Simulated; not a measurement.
# N_F (−1) in a 72-atom cell of MgF2 (P4_2/mnm), part 2 of 2

Wanted: the geometry of N_F at charge −1 in MgF2 (P4_2/mnm), and the states that it brings. We take a cell of 72 host atoms with 1 F taken out and 1 N put in.

Plane-wave PAW DFT, PBEsol; relaxation and single points of a defect supercell at fixed charge in a uniform background.

So far: Starting point; Relaxation, PBEsol.

### 3. Single point on the relaxed structure

Level of this step: plane-wave PAW DFT, PBEsol; single point of a charged defect supercell on the structure relaxed with PBEsol; PAW set soft_1.

The relaxed structure is kept and the sampling changed to a 2×2×2 shifted mesh. This run also reports how far each state near the gap is spread, and the spin density at the nuclei.

The sampling is now a 2×2×2 shifted mesh.

Input file qm1_M1.point/input.yaml:

```yaml
crystal:
  checkpoint: "../qm1_M1.relax.run"
  host: checkpoint
total_charge: -1
basis:
  ecutwfc: 420
  xc_grid: 2
hamiltonian:
  xc: pbesol
  pseudopotentials: { kind: paw, paw: { folder: soft_1 }, xc_functional: pbe }
kpoints:
  mp_grid: { grid: [2, 2, 2], shift: [0.5, 0.5, 0.5] }
magnetization:
  spin_polarized: true
  initial_magnetization: 1
  spin_locking: { lock_magnetization: hard }
scf:
  occupations: { method: fermi_dirac, width: 0.01 }
  max_iter: 60
output:
  forces: true
  eigenvalues: true
  charged_corrections:
    epsilon: [2.03, 2.03, 2.06]
    static_epsilon: [5.73, 5.73, 4.84]
    defect_position: [0.401731, 0.598269, 0.5]
  eigenstates: { localisation: true }
  populations: true
  efg: {}
checkpoint:
  read: "../qm1_M1.relax.run"
  write: "../qm1_M1.point.run"
  compress: false
  write_wavefunctions: false
  write_every: 100000
```

The run is started by

```console
> dft run input.yaml --threads 4 --pin off --max-ram 15073MiB --backend cpu --events-out ev --progress --plain --runs-dir out
```

Numbers of over 12 decimals in the logs are rounded to 6 here.

Output:

```text
[...]
crystal.checkpoint: the structure is that of <dir>, a `relax` run, at its step 5: its result, under pbesol at a charge of -1 e; 72 atoms read, 0 with a starting moment; crystal.structure_sha256 for this input is
[...]
Crystal: 72 atoms, lattice volume = 791.292 Å³
Basis set: ecut = 420 eV, 15483 PW (Γ), exchange–correlation on 128×128×128 points (8 copies of the dense FFT grid, shifted against one another)
Bands: 360, of which v1, the nominal top of the filled ones, is band 288 counted from 1 (287 counted from 0)
Symmetry: 1 space group operations
[...]
k-points: 4 of 8 (time reversal used)
[...]
Stability of the state it starts from, as read at its close in the collinear treatment: not read negative (Ritz values of 1 − χ₀K, real part plus size of imaginary part, from 1.0 to 1.2, by its mixing steps under no symmetry); [...]
Starting moments: Σ|m| = 1 μB on 72 of 72 sites; this step starts from the density that it was given
[...]
iter 1 solved again at ethr=3.66e-8 eV; its pass at ethr=3.10e-3 eV (dr2=2.11e-4 eV) is discarded
[...]
SCF iter   5: F=-83996.822991 eV  HF=-83996.822991 eV  |F-HF|=4.35e-9  |Δ(HF+E_count)|=   1.39e-8  Δρ=6.33e-7 (↑5.89e-7 ↓6.33e-7)  dr2=7.51e-9  dr2_m=4.20e-11  M=1.000 μB ∫|m|=1.065 μB  ethr=1.33e-11  ⟨swp⟩=3.5  Hψ=7356  notcnv=0
SCF 1 converged in 5 iterations: F = -83996.822991 eV  dr2 = 7.51e-9
[...]
SCF converged after 5 iterations
Magnetization: 1.0000 μB (288.0000 up, 287.0000 down)
Absolute magnetization: 1.0651 μB (∫|ρ↑−ρ↓|, with the PAW one-centre terms)
[...]
Per-site moments (μB) at R_I (Å): [(8.709107264426532e-5, 0.807809), (-2.4059033483087316e-6, 0.815381), (7.88195702468737e-6, 0.823350), [... 69 left out ...]
Free energy (F): -83996.822991 eV
[...]
Internal energy: -83996.822991 eV  (E = F + TS)
E sigma→0 (E₀):  -83996.822991 eV
Fermi energy:    7.249739 (↑ 7.934393, ↓ 7.249739) eV
[...]
--- Forces (eV/Å), atoms counted from 1 ---
  atom   1  Mg    -0.00149282    -0.00098466     0.00017987
  atom   2  Mg     0.00003010     0.00020112     0.00014808
  [... 6 atoms left out ...]
  atom   9  F      0.00014846     0.00102499    -0.00003515
  [... 5 atoms left out ...]
  atom  15  F      0.00050546     0.00013788     0.00038369
  [... 9 atoms left out ...]
  atom  25  Mg     0.00376925    -0.00375750    -0.00016044
  [... 2 atoms left out ...]
  atom  28  N     -0.00194209     0.00196822    -0.00017351
  atom  29  F     -0.00001138    -0.00061201    -0.00008458
  [... 18 atoms left out ...]
  atom  48  F     -0.00191979     0.00164297     0.00008297
  [... 13 atoms left out ...]
  atom  62  Mg     0.00064880     0.00110511    -0.00446487
  [... 2 atoms left out ...]
  atom  65  F     -0.00041664    -0.00041113     0.00023883
  [... 2 atoms left out ...]
  atom  68  Mg    -0.00180678    -0.00016541     0.00429853
  [... 2 atoms left out ...]
  atom  71  F     -0.00137602     0.00040393    -0.00030989
  [... 1 atom left out ...]
  max |Σ_I F_I| component: 2.29e-6 eV/Å
--- PAW observables at the nuclei: V_zz in 10²¹ V/m², potentials from the cell's mean, atoms counted from 1 ---
  [... 16 lines on atoms farther from the defect left out ...]
  atom   9  F  V_zz =    -4.739473   η = 0.1439   by run symmetry: allowed
            electrostatic potential = -735.674092 V   contact ρ = 3114.832463 e/Å³   contact ρ_s (e/Å³): all electrons +0.077588, valence +0.092172
  [... 10 lines on atoms farther from the defect left out ...]
  atom  15  F  V_zz =    -4.740317   η = 0.1443   by run symmetry: allowed
[...]
atom  25  Mg V_zz =    -3.616326   η = 0.3654   by run symmetry: allowed
[...]
atom  28  N  V_zz =   +13.440026   η = 0.0193   by run symmetry: allowed
[...]
atom  29  F  V_zz =    -5.188310   η = 0.4927   by run symmetry: allowed
[...]
atom  48  F  V_zz =    -3.988637   η = 0.2167   by run symmetry: allowed
[...]
atom  62  Mg V_zz =    -2.703554   η = 0.1101   by run symmetry: allowed
[...]
atom  65  F  V_zz =    -4.739827   η = 0.1438   by run symmetry: allowed
[...]
atom  68  Mg V_zz =    -2.704364   η = 0.1103   by run symmetry: allowed
[...]
atom  71  F  V_zz =    -4.738916   η = 0.1435   by run symmetry: allowed
[...]
F Makov-Payne    = n/a  (the rows are of the electrons' constant alone; dft place-levels tells what screens the charge)
[...]
--- Band table (eV; the first three rows and the last of 8) ---
[...]
[... further k-points left out ...]
--- Löwdin populations: 72 sites ---
  site symbol       q [e]    m [muB]
     0     Mg      8.3466     0.0003
     1     Mg      8.3466    -0.0000
  [... 6 atoms left out ...]
     8      F      7.7765     0.0038
  [... 5 atoms left out ...]
    14      F      7.7765     0.0038
  [... 9 atoms left out ...]
    24     Mg      8.4109    -0.0073
  [... 2 atoms left out ...]
    27      N      6.3736     0.9812
    28      F      7.7772     0.0017
  [... 18 atoms left out ...]
    47      F      7.7811     0.0004
  [... 13 atoms left out ...]
    61     Mg      8.4081    -0.0073
  [... 2 atoms left out ...]
    64      F      7.7765     0.0038
  [... 2 atoms left out ...]
    67     Mg      8.4081    -0.0073
  [... 2 atoms left out ...]
    70      F      7.7765     0.0038
  [... 1 atom left out ...]
  spilling = 0.004438 (of n_electrons = 575.000000)
```

The job ended after 3.3 min (4 threads of Arm Neoverse V1, shared host; peak memory 5.3 GiB).

The column dr2 measures how far the density is from self-consistency, as an energy; F and HF (Harris–Foulkes) agree once it is small.

Under PBEsol at a 2×2×2 shifted mesh the largest force component on this structure is 0.00 eV/Å.

States next to the filling edge at the first k-point, on the run's own zero (eigenstates.tsv). The participation number counts the atoms that a state is spread over, of 72; bands count from 0.

| spin | band | energy (eV) | occupation | participation | largest share on | share |
| --- | --- | --- | --- | --- | --- | --- |
| down | 281 | 1.857 | 1.00 | 21.8 | F35 | 0.12 |
| down | 282 | 1.904 | 1.00 | 18.5 | F29 | 0.10 |
| down | 283 | 1.999 | 1.00 | 7.4 | F48 | 0.35 |
| down | 284 | 2.089 | 1.00 | 13.7 | F48 | 0.24 |
| down | 285 | 6.263 | 1.00 | 1.9 | N28 | 0.71 |
| down | 286 | 6.614 | 1.00 | 1.8 | N28 | 0.74 |
| down | 287 | 7.884 | 0.00 | 1.7 | N28 | 0.77 |
| down | 288 | 9.745 | 0.00 | 68.8 | F40 | 0.02 |
| down | 289 | 10.954 | 0.00 | 55.5 | F18 | 0.03 |
| down | 290 | 10.972 | 0.00 | 56.7 | F42 | 0.03 |
| down | 291 | 11.068 | 0.00 | 62.6 | F11 | 0.02 |
| up | 282 | 1.900 | 1.00 | 18.9 | F29 | 0.09 |
| up | 283 | 1.996 | 1.00 | 7.4 | F48 | 0.35 |
| up | 284 | 2.085 | 1.00 | 13.8 | F48 | 0.24 |
| up | 285 | 5.728 | 1.00 | 1.4 | N28 | 0.83 |
| up | 286 | 5.795 | 1.00 | 1.9 | N28 | 0.72 |
| up | 287 | 6.151 | 1.00 | 1.7 | N28 | 0.76 |
| up | 288 | 9.718 | 0.00 | 69.1 | F40 | 0.02 |
| up | 289 | 10.937 | 0.00 | 56.6 | F18 | 0.03 |
| up | 290 | 10.963 | 0.00 | 58.8 | F42 | 0.03 |
| up | 291 | 11.050 | 0.00 | 63.0 | F11 | 0.02 |
| up | 292 | 11.946 | 0.00 | 57.3 | F18 | 0.03 |

Under PBEsol at the first k-point of a 2×2×2 shifted mesh, the highest filled state is spin down, spread over 2 of 72 atoms, and the lowest empty one, 1.27 eV above it, is spin down, spread over 2 of 72 atoms.

Valence electrons by atom (Löwdin), nearest atoms first, with the excess over far atoms of the same element, which can also hold differences between inequivalent host sites (the log counts sites from 0):

| atom | distance from the centre (Å) | electrons | excess |
| --- | --- | --- | --- |
| N28 | 0.05 | 6.374 | - |
| Mg62 | 1.95 | 8.408 | 0.061 |
| Mg68 | 1.95 | 8.408 | 0.061 |
| Mg25 | 2.01 | 8.411 | 0.064 |
| F48 | 2.70 | 7.781 | 0.003 |
| F9 | 2.89 | 7.777 | -0.001 |
| F15 | 2.89 | 7.777 | -0.002 |
| F65 | 2.90 | 7.777 | -0.002 |

The largest moments in the atoms' spheres: N28 0.61, F65 0.01, F15 0.01, F71 0.01, F9 0.01, F66 0.00 μB.

Isotropic hyperfine couplings from the contact spin densities (Fermi contact term with core polarisation, no dipolar part), the largest:

| atom | isotope | distance from the centre (Å) | contact spin density (e/Å³) | A (MHz) |
| --- | --- | --- | --- | --- |
| F15 | 19F | 2.89 | 0.0779 | 48.6 |
| F65 | 19F | 2.90 | 0.0779 | 48.5 |
| F71 | 19F | 2.90 | 0.0776 | 48.4 |
| F9 | 19F | 2.89 | 0.0776 | 48.4 |
| F48 | 19F | 2.70 | -0.0477 | -29.8 |
| F66 | 19F | 3.34 | 0.0401 | 25.0 |
| F12 | 19F | 3.34 | 0.0399 | 24.9 |
| F34 | 19F | 3.13 | -0.0269 | -16.8 |
| F22 | 19F | 3.12 | -0.0269 | -16.8 |
| Mg25 | 25Mg | 2.01 | -0.203 | 8.2 |

From the caveats of place-levels on the PBEsol run of this state at a 2×2×2 shifted mesh, each cut to its opening words:

- charge −1 (1 μB): its displacements don't fall off away from the defect: farther atoms stand 0.012 Å off the host's places
- charge −1 (1 μB): flagged: stability check not made

### 4. Outcome

```yaml
charge: −1
total_moment: 1.00 μB, locked in the input
energy_gained_in_the_first_finished_relaxation_of_this_state_as_set_up: 1.72 eV, from the randomly displaced start
largest_displacement_from_the_ideal_sites: 0.17 Å
neighbours_of_n28: Mg 1.96, Mg 1.99, Mg 1.99, F 2.75, F 2.92, F 2.92, F 2.92, F 2.92, F 2.94, F 2.94, F 2.94, F 2.94 Å
correction_by_place_levels_image_charge_and_alignment_pbesol: 0.39 eV
move_of_n28_off_its_site: 0.05 Å
highest_filled_state_at_the_first_k_point: spin down, spread over 2 of 72 atoms
lowest_empty_state_at_the_first_k_point: 1.27 eV above it, spin down, spread over 2 of 72 atoms
largest_moment_in_an_atom_s_sphere: 0.61 μB on N28
largest_contact_hyperfine_coupling: 49 MHz (19F, F15)
```

**Reading.** At charge −1 the cell relaxes by 1.72 eV from its start (a figure that depends in part on that start) in its first finished relaxation; after the last one (PBEsol) atoms stand up to 0.17 Å from the ideal sites; at the first k-point the highest filled state is spread over 2 of 72 atoms and the lowest empty one lies 1.27 eV above it. place-levels (PBEsol) holds charge −1 at 1 μB, and puts (0/−1) at 4.31 eV and (−1/−2) at 6.02 eV above the valence top, with a gap of 6.89 eV. The energy fell by 1.716 eV from the randomly displaced start; against the sites as typed, F33 ends farthest off, by 0.17 Å, once the mean shift is taken out. Against a neutral run at the same places, place-levels reads the difference in charge as narrow (0.95 Å where it is widest against the cell, wide from 1.59 Å); the carrier so read can be that of either run. Limits: PBEsol makes the gap too small and tends to spread out bound carriers.

[Logs are printed without paths, hosts, clocks, repeated set-up lines and the standing remarks that a program may print on its own settings, such as how far it seeks lower states.]

[Hosts, paths, dates, database ids (printed as entryN), source tags and the programs' standing remarks are cut or masked in the printed files.]

[A defect's name tells the site on which it was built; relaxed atoms can leave that site.]

[For some hosts the program warned that the k-mesh of the response run may be too coarse for force constants and the static dielectric constant; such warnings are not shown here.]
